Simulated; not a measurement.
# Band gap of SnSe2 (layers cut from the bulk crystal) from density functionals to GW, part 2 of 2

Which level of theory is worth its cost for the gap of SnSe2 (layers cut from the bulk crystal)?

Density functionals, hybrids and G0W0, plane waves, PAW. Known limits of the many-body steps: not at the basis limit; coarse mesh for a sheet; no spin-orbit coupling.

So far. Step 3 (PBE+SOC on the 6×6×1 mesh): The gap stands −0.02 eV against PBE. Step 4 (HSE06 on the 6×6×1 mesh): The gap stands +0.63 eV against PBE.

In doubt: masses and optical values from hybrid runs of this build are listed as unsure (step 6), which bears on the screening that GW takes from such a start.

### Step 5. G0W0@PBE, 6×6×1 mesh, 631 empty bands, screening to 65 eV, PAW set soft_1 files

G0W0 replaces the xc potential by the self-energy, built once from these orbitals. Only a window of levels is corrected, while the sums run over the empty bands that the input names. This step takes PAW set soft_1 files.

This step: G0W0 on PBE, plane waves, PAW; PAW set soft_1.

input.yaml reads:

```yaml
crystal:
  lattice:
    - [3.8365779286, 0.0, 0.0]
    - [-1.9182889643, 3.3225739498, 0.0]
    - [0.0, 0.0, 41.6]
  atoms:
    - { symbol: Se, position: [0.3333333333, 0.6666666667, 0.3897155451] }
    - { symbol: Sn, position: [0.0, 0.0, 0.4280343979] }
    - { symbol: Se, position: [0.6666666667, 0.3333333333, 0.4663695837] }
    - { symbol: Se, position: [0.3333333333, 0.6666666667, 0.5336304163] }
    - { symbol: Sn, position: [0.0, 0.0, 0.5719656021] }
    - { symbol: Se, position: [0.6666666667, 0.3333333333, 0.6102844549] }
  periodic: [true, true, false]
kpoints:
  mp_grid: { grid: [6, 6, 1] }
hamiltonian:
  xc: pbe
  pseudopotentials: { kind: paw, paw: { folder: soft_1 } }
scf:
  occupations: { method: fixed }
  convergence: { dr2_threshold: 1.0e-10 }
gw:
  n_empty_bands: 631
  ecut_chi: 65.0
  qp_bands: [v2, c2]
  qp_kpoints: band_edges
  screening: { model: contour_deformation }
```

Launch:

```bash
$ dft run input.yaml --threads 2 --pin off --max-ram 92160MiB --backend cuda --events-out ev --progress --plain --runs-dir out --devices 1 --max-vram 13GiB
```

Numbers of over 12 decimals in the logs are rounded to 6 here.

What it wrote:

```text
GPUs: using 1 of 1 available (devices: 1).
[...]
GPU FFT provider: cuFFT
GPU libraries: cuBLAS 13.8.2, cuFFT 12.4.0, cuSOLVER 12.3.4
Crystal: 6 atoms, lattice volume = 530.288 Å³
Basis set: ecut = 420 eV, 10375 PW (Γ)
Bands: 56, of which v1, the nominal top of the filled ones, is band 46 counted from 1 (45 counted from 0)
Symmetry: 12 space group operations
[...]
k-points: 7 of 36
[...]
1    48     -3.6328   -12.0133    -3.1620   -15.6912  0.7203    -3.1065    -3.1169  root
[...]
6    45     -6.4773   -17.0485     1.9571   -14.7487  0.7008    -6.8258    -6.8200  root
     6    46     -6.4773   -17.0485     1.9571   -14.7487  0.7008    -6.8258    -6.8200  root
     6    47     -4.5956   -10.8646    -2.8819   -14.1609  0.7340    -4.1752    -4.1812  root
     6    48     -3.8556   -11.4770    -3.2876   -15.2629  0.7102    -3.3430    -3.3573  root
[key lines of the parts left out:]
SCF converged after 14 iterations
Free energy (F): -33926.883708 eV
Fermi energy:    -5.937835 eV
```

Run time: 48 s. Hardware: 1 × NVIDIA H100 80GB HBM3 (shared by 6 runs) with 2 threads of AMD EPYC 7R13 (Zen 3), shared host; peak memory 2.8 GiB; 74 s of CPU time.

Numbers from this step:

- bands summed: 677
- plane waves in the screening matrix: 673
- G0W0 gap on the mesh: 1.310 eV
- k of the valence top: 0, 0.1667, 0
- k of the conduction bottom: 0, -0.5, 0
- starting gap on the mesh: 0.6626 eV
- least direct G0W0 gap on the computed points: 1.608 eV

The gap on the mesh goes from 0.66 eV to 1.31 eV, a correction of +0.65 eV. Between the two edge states, bare exchange in place of the xc potential would open the gap by 4.96 eV, and correlation takes back 4.31 eV.

### Step 6. G0W0@HSE06, 6×6×1 mesh, 293 empty bands, screening to 39 eV, PAW set soft_1 files

The same correction from a different start measures what one shot leaves open. Bands and cutoff are not those of the step before, so part of the change comes from them.

This step: G0W0 on HSE06, plane waves, PAW; PAW set soft_1.

input.yaml, as its differences from that of step 5:

```diff
@@ -16,3 +16,3 @@
 hamiltonian:
-  xc: pbe
+  xc: hse06
   pseudopotentials: { kind: paw, paw: { folder: soft_1 } }
@@ -20,6 +20,5 @@
   occupations: { method: fixed }
-  convergence: { dr2_threshold: 1.0e-10 }
 gw:
-  n_empty_bands: 631
-  ecut_chi: 65.0
+  n_empty_bands: 293
+  ecut_chi: 39
   qp_bands: [v2, c2]
```

What it wrote:

```text
GPUs: using 1 of 1 available (devices: 1).
[...]
GPU FFT provider: cuFFT
GPU libraries: cuBLAS 13.8.2, cuFFT 12.4.0, cuSOLVER 12.3.4
Crystal: 6 atoms, lattice volume = 530.288 Å³
Basis set: ecut = 420 eV, 10375 PW (Γ)
Bands: 56, of which v1, the nominal top of the filled ones, is band 46 counted from 1 (45 counted from 0)
Symmetry: 12 space group operations
[...]
k-points: 7 of 36
[...]
1    47     -3.7339   -11.3704    -2.7237   -14.8412  0.7770    -2.9737    -2.9869  root
     1    48     -3.4049   -11.6623    -2.8217   -15.2584  0.7708    -2.6144    -2.6305  root
[...]
6    45     -7.0805   -17.0832     1.9979   -15.2801  0.7535    -6.8866    -6.8857  root
     6    46     -7.0805   -17.0832     1.9979   -15.2801  0.7535    -6.8866    -6.8857  root
     6    47     -4.4467   -10.5007    -2.6042   -13.7740  0.7802    -3.7689    -3.7776  root
     6    48     -3.6226   -11.1540    -2.8983   -14.7970  0.7640    -2.8603    -2.8780  root
[key lines of the parts left out:]
Free energy (F): -33941.109282 eV
Fermi energy:    -6.472783 eV
```

Elapsed: 88 s, on 1 × NVIDIA H100 80GB HBM3 (shared by 6 runs) with 2 threads; peak memory 2.5 GiB.

Numbers from this step:

| Quantity | Value |
| --- | --- |
| bands summed | 339 |
| plane waves in the screening matrix | 253 |
| G0W0 gap on the mesh | 1.690 eV |
| k of the valence top | 0, 0.1667, 0 |
| k of the conduction bottom | 0, -0.5, 0 |
| starting gap on the mesh | 1.289 eV |
| least direct G0W0 gap on the computed points | 2.018 eV |

Against the run with 6×6×1 mesh, 631 empty bands, screening to 65 eV, PAW set soft_1 files on PBE, the gap moves by +0.38 eV, while the start moved by +0.63 eV.

### Step 7. All levels together

Times are wall times on 1 × NVIDIA H100 80GB HBM3 (shared by 6 runs) with 2 threads of AMD EPYC 7R13 (Zen 3), shared host, good to a factor of about two. G0W0 rows are gaps on the mesh, lowered by the amount that the mesh misses the start's edges, a rough step that assumes the same correction there, and left as they are where G0W0 moved an edge. Each GW time includes its own self-consistent start, and the row with a band path holds that path's cost.

```csv
level,mesh,"empty bands, cutoff",gap (eV),least direct gap (eV),time
PBE,6×6×1,-,0.66,0.93,9.2 s
PBE+SOC,6×6×1,-,0.64,0.94,9.7 s
HSE06,6×6×1,-,1.29,1.59,49 s
G0W0@PBE,6×6×1,"631, 65 eV",1.31,-,48 s
G0W0@HSE06,6×6×1,"293, 39 eV",1.69,-,88 s
```

### Step 8. Summary of results

| Property | Result |
| --- | --- |
| PBE | 0.66 eV |
| PBE+SOC | 0.64 eV |
| HSE06 | 1.29 eV |
| G0W0@PBE | 1.31 eV (677 bands) |
| G0W0@HSE06 | 1.69 eV (339 bands) |
| how G0W0 is read | gap on the mesh, lowered by the amount that the mesh misses the start's edges, a rough step that assumes the same correction there |
| known limits | not at the basis limit; coarse mesh for a sheet; no spin-orbit coupling |

In words: The lowest rung within 0.25 eV of G0W0@PBE is HSE06 (1.29 eV), though that yardstick moves with the start of G0W0. Of the functionals, HSE06 lies nearest G0W0@PBE (−0.02 eV). The G0W0 values span 0.38 eV over their starting points, which themselves span 0.63 eV; the highest and lowest are at different counts of bands, so the spread is not like for like. Spin-orbit coupling changes the PBE gap by −0.02 eV; only rows marked SOC hold it. The G0W0 rows differ in bands and cutoff, so their differences hold a basis part of either sign. Bands and cutoff are finite, so the gap is not at the basis limit. The miss can reach some tenths of an eV and take either sign; the mesh is an error of its own. Mesh or cutoff lie under what a gap needs, so these runs test behaviour and cost; their gaps are not to be quoted. The mesh in the plane is coarse for a sheet; gap and any exciton binding can still move on denser ones.

[Paths, hosts, dates, memory and timing lines, banners, echoed tables and standing remarks are left out of the program output.]

[Logs are printed without paths, hosts, clocks, repeated set-up lines and the standing remarks that a program may print on its own settings, such as how far it seeks lower states.]

[Runs of the session that timed out or met a known fault of the program may be left out.]

[Cells called generated may have been cut or substituted from an entry of the Crystallography Open Database or the Materials Project.]

[Hosts, paths, dates, database ids (printed as entryN), source tags and the programs' standing remarks are cut or masked in the printed files.]
